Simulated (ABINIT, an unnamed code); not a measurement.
# K2MgH4 (I4/mmm): one GW calculation in two programs, part 3 of 3

At matched settings, how closely do two programs agree for K2MgH4 (I4/mmm)?

ABINIT 10.8.3 and the unnamed code; LDA and many-body steps on it, plane waves. Known limits of the many-body steps: not at the basis limit.

So far. Step 6 (ABINIT, norm-conserving, contour deformation): Against G0W0 in ABINIT (4×4×4 mesh, 118 bands, screening to 141.5 eV, Godby-Needs plasmon pole), the gap moves by −0.047 eV. Step 7 (unnamed code, norm-conserving, Godby-Needs plasmon pole): Against G0W0 in ABINIT (4×4×4 mesh, 118 bands, screening to 141.5 eV, Godby-Needs plasmon pole), the gap moves by −0.013 eV.

## (8) the unnamed code, PAW, contour deformation

This step: G0W0 on LDA, plane waves, PAW.

input.yaml

```yaml
crystal:
  lattice:
    - [-2.01805, 2.01805, 6.79605]
    - [2.01805, -2.01805, 6.79605]
    - [2.01805, 2.01805, -6.79605]
  atoms:
    - { symbol: K, position: [0.3513, 0.3513, 0.0] }
    - { symbol: K, position: [0.6487, 0.6487, 0.0] }
    - { symbol: Mg, position: [0.0, 0.0, 0.0] }
    - { symbol: H, position: [0.1472, 0.1472, 0.0] }
    - { symbol: H, position: [0.8528, 0.8528, 0.0] }
    - { symbol: H, position: [0.5, 0.0, 0.5] }
    - { symbol: H, position: [0.0, 0.5, 0.5] }
kpoints:
  mp_grid: { grid: [4, 4, 4] }
hamiltonian:
  xc: lda
scf:
  occupations: { method: fixed }
gw:
  n_empty_bands: 102
  ecut_chi: 141.5
  qp_bands: [v2, c2]
  qp_kpoints: [[0.0, 0.0, 0.0], [-0.25, 0.25, 0.0], [-0.25, 0.25, 0.25]]
  screening: { model: contour_deformation }
```

Command:

```sh
$ dft run input.yaml --threads 4 --pin off --max-ram 14745MiB --backend cpu --events-out ev --progress --plain --runs-dir out
```

Numbers of over 12 decimals in the logs are rounded to 6 here.

Log:

```text
[...]
Crystal: 7 atoms, lattice volume = 110.708 Å³
Basis set: ecut = 420 eV, 2203 PW (Γ)
Bands: 23, of which v1, the nominal top of the filled ones, is band 16 counted from 1 (15 counted from 0)
Symmetry: 16 space group operations
[...]
k-points: 13 of 64
[...]
SCF iter   1: F=—  HF=-4958.730818 eV  |F-HF|=—  |Δ(HF+E_count)|=         —  Δρ=1.07e-2  dr2=1.02e-1  ethr=1.77e-3  ⟨swp⟩=5.0  Hψ=1213  notcnv=0  defer=59
[...]
SCF iter   6: F=-4958.689966 eV  HF=-4958.689966 eV  |F-HF|=1.79e-9  |Δ(HF+E_count)|=   1.15e-7  Δρ=4.29e-6  dr2=1.93e-8  ethr=3.13e-10  ⟨swp⟩=9.0  Hψ=1415  notcnv=0
SCF 1 converged in 6 iterations: F = -4958.689966 eV  dr2 = 1.93e-8
[...]
NSCF: frozen V_eff on 13 k-points
G₀W₀ screening: q 1/13
[... further progress lines ...]
[...]
SCF converged after 6 iterations
Free energy (F): -4958.689966 eV
[...]
Internal energy: -4958.689966 eV  (E = F + TS)
E sigma→0 (E₀):  -4958.689966 eV
Fermi energy:    2.382586 eV
[...]
--- Band table (eV; the first three rows and the last of 13) ---
  k-point 0: bands = [... 12 lower, -2.4459, 0.5580, 1.5063, 2.3826, 7.2180, 7.4415, 7.8242, 7.8242, ... 3 higher]
  k-point 1: bands = [... 12 lower, -1.4583, 1.0374, 1.2811, 1.7051, 5.3814, 7.1167, 7.2799, 8.4327, ... 3 higher]
  k-point 2: bands = [... 12 lower, 0.3854, 0.5662, 0.5675, 0.9937, 6.1587, 6.9346, 6.9578, 7.0337, ... 3 higher]
  k-point 12: bands = [... 12 lower, -2.2017, -0.1326, 1.8917, 2.3628, 7.1613, 7.8405, 7.8405, 8.2800, ... 3 higher]
--- G₀W₀: contour deformation, 6 samples at zero and on the imaginary axis and 1 off it, 64 q-points, 102 empty bands' worth ---
[...]
0    15      1.5063   -13.7664     2.2437   -10.3436  0.7554     0.2963     0.3273  root
     0    16      2.3826   -14.0460     2.1007   -10.8100  0.7619     1.2243     1.2473  root
     0    17      7.2180    -4.5933    -3.5173    -9.1125  0.7903     8.2423     8.2199  root
     0    18      7.4415    -3.5616    -3.8577    -8.9022  0.7996     8.9774     8.9244  root
     1    15      1.2811   -14.4001     2.4472   -10.7995  0.7500     0.0985     0.1277  root
     1    16      1.7051   -14.0680     2.2791   -10.5933  0.7549     0.4794     0.5096  root
     1    17      5.3814    -4.4377    -3.2921    -8.8147  0.8130     6.4833     6.4662  root
     1    18      7.1167    -3.7313    -3.6815    -8.6149  0.7991     8.3522     8.3188  root
    10    15      1.1289   -14.5797     2.5475   -10.7949  0.7448    -0.1456    -0.1084  root
    10    16      2.1988   -13.7808     2.0819   -10.5295  0.7608     1.0037     1.0294  root
    10    17      5.5740    -3.8106    -3.3514    -8.2606  0.8159     6.6910     6.6725  root
    10    18      6.6469    -4.2288    -3.4318    -8.7010  0.8007     7.7079     7.6873  root
```

It took 39 s on 4 threads of Arm Neoverse V1, shared host; peak memory 0.54 GiB; 2.4 min of CPU time.

This step gave:

| Property | Result |
| --- | --- |
| G0W0 gap on the points computed | 5.219 eV |
| starting gap on the mesh | 2.999 eV |
| Z at the valence top | 0.7619 |
| Z at the conduction bottom | 0.8130 |
| k of the valence top | 0, 0, 0 |
| k of the conduction bottom | 0, 0, 0.25 |
| gap by the linearised equation | 5.259 eV |

Against G0W0 in ABINIT (4×4×4 mesh, 118 bands, screening to 141.5 eV, contour deformation), the gap moves by +0.025 eV.

## (9) the unnamed code, norm-conserving, contour deformation

This step: G0W0 on LDA, plane waves, norm-conserving pseudopotentials.

Edit input.yaml of step 8 so:

```diff
@@ -17,2 +17,3 @@
   xc: lda
+  pseudopotentials: { kind: nc, accuracy: standard }
 scf:
@@ -25 +26,4 @@
   screening: { model: contour_deformation }
+  pair_densities: pseudo
+basis:
+  ecutwfc: 1034.03
```

Log:

```text
[...]
Crystal: 7 atoms, lattice volume = 110.708 Å³
Basis set: ecut = 1034.03 eV, 8435 PW (Γ)
Bands: 23, of which v1, the nominal top of the filled ones, is band 16 counted from 1 (15 counted from 0)
Symmetry: 16 space group operations
[...]
k-points: 13 of 64
[...]
1    17      5.4243    -4.0508    -3.2912    -8.4087  0.8130     6.5076     6.4911  root
     1    18      7.1612    -3.3457    -3.6650    -8.1319  0.7988     8.3110     8.2824  root
    10    15      1.1712   -14.2754     2.5490   -10.4617  0.7447    -0.1326    -0.0935  root
    10    16      2.2446   -13.6776     2.0852   -10.4056  0.7608     1.0312     1.0578  root
    10    17      5.6191    -3.4730    -3.3477    -7.8886  0.8158     6.7042     6.6868  root
    10    18      6.6914    -3.8910    -3.4247    -8.3109  0.8005     7.7054     7.6866  root
[key lines of the parts left out:]
SCF converged after 7 iterations
Free energy (F): -3306.005834 eV
Fermi energy:    2.430708 eV
```

Elapsed: 78 s, on 4 threads; peak memory 1 GiB; 5 min of CPU time.

Numbers from this step:

| Item | Value |
| --- | --- |
| G0W0 gap on the points computed | 5.202 eV |
| starting gap on the mesh | 2.994 eV |
| k of the valence top | 0, 0, 0 |
| k of the conduction bottom | 0, 0, 0.25 |
| gap by the linearised equation | 5.242 eV |

Against G0W0 in ABINIT (4×4×4 mesh, 118 bands, screening to 141.5 eV, contour deformation), the gap moves by +0.008 eV.

## (10) Side by side

Times are wall times on the hardware named with each run, good to a factor of about two.

| run | mesh | bands | screening cutoff (eV) | DFT gap (eV) | gap on the mesh (eV) | direct (eV) | ε∞ used | time |
| --- | --- | --- | --- | --- | --- | --- | --- | --- |
| ABINIT, norm-conserving, Godby-Needs plasmon pole | 4×4×4 | 118 | 141.5 | 2.994 | 5.241 | 5.773 | 3.21 | - |
| ABINIT, norm-conserving, contour deformation | 4×4×4 | 118 | 141.5 | 2.994 | 5.194 | 5.626 | 3.23 | - |
| unnamed code, norm-conserving, Godby-Needs plasmon pole | 4×4×4 | 118 | 141.5 | 2.994 | 5.228 | - | 3.18 | 80 s |
| unnamed code, PAW, contour deformation | 4×4×4 | 118 | 141.5 | 2.999 | 5.219 | - | 3.18 | 39 s |
| unnamed code, norm-conserving, contour deformation | 4×4×4 | 118 | 141.5 | 2.994 | 5.202 | - | 3.18 | 78 s |

## (11) Results

* ABINIT, norm-conserving, Godby-Needs plasmon pole: 5.241 eV
* ABINIT, norm-conserving, contour deformation: 5.194 eV
* the unnamed code, norm-conserving, Godby-Needs plasmon pole: 5.228 eV
* the unnamed code, PAW, contour deformation: 5.219 eV
* the unnamed code, norm-conserving, contour deformation: 5.202 eV
* known limits: not at the basis limit

**Reading.** The unnamed code, norm-conserving, Godby-Needs plasmon pole lies −0.013 eV from ABINIT, norm-conserving, Godby-Needs plasmon pole; the starts differ by −0.0002 eV and the shifts by −0.013 eV. The unnamed code solves the quasiparticle equation for its root while ABINIT linearises it; linearised, the unnamed code gives 5.248 eV, +0.007 eV from ABINIT. The unnamed code, PAW, contour deformation lies +0.025 eV from ABINIT, norm-conserving, contour deformation; the starts differ by +0.005 eV and the shifts by +0.020 eV. The unnamed code solves the quasiparticle equation for its root while ABINIT linearises it; linearised, the unnamed code gives 5.259 eV, +0.065 eV from ABINIT. The unnamed code, norm-conserving, contour deformation lies +0.008 eV from ABINIT, norm-conserving, contour deformation; the starts differ by −0.0002 eV and the shifts by +0.008 eV. The unnamed code solves the quasiparticle equation for its root while ABINIT linearises it; linearised, the unnamed code gives 5.242 eV, +0.048 eV from ABINIT. Rows with PAW differ in potentials and in the treatment of core-valence exchange; only pairs with norm-conserving files and the same frequency model test the programs themselves. The unnamed code builds its density on the GW mesh itself and its time holds the whole chain; ABINIT read a density from a denser mesh. Bands and cutoff are finite, so the gap is not at the basis limit. The miss can reach some tenths of an eV and take either sign; the mesh is an error of its own. In the G0W0 runs levels were corrected at 3 k points alone, so a gap called «on the mesh» is the least over those, and an edge elsewhere would be missed.

[Paths, hosts, dates, memory and timing lines, banners, echoed tables and standing remarks are left out of the program output.]

[Logs are printed without paths, hosts, clocks, repeated set-up lines and the standing remarks that a program may print on its own settings, such as how far it seeks lower states.]

[Runs of the session that timed out or met a known fault of the program may be left out.]

[Hosts, paths, dates, database ids (printed as entryN), source tags and the programs' standing remarks are cut or masked in the printed files.]

[G0W0 gaps are taken among the corrected bands and points alone; a level outside them can change the order at an edge.]

[Where the unnamed code stands beside ABINIT at settings called matched, ABINIT's density can come from a denser mesh and the files from another edition; pairs whose starting gaps differed by over 0.03 eV were left out, so agreement reads better than it is.]
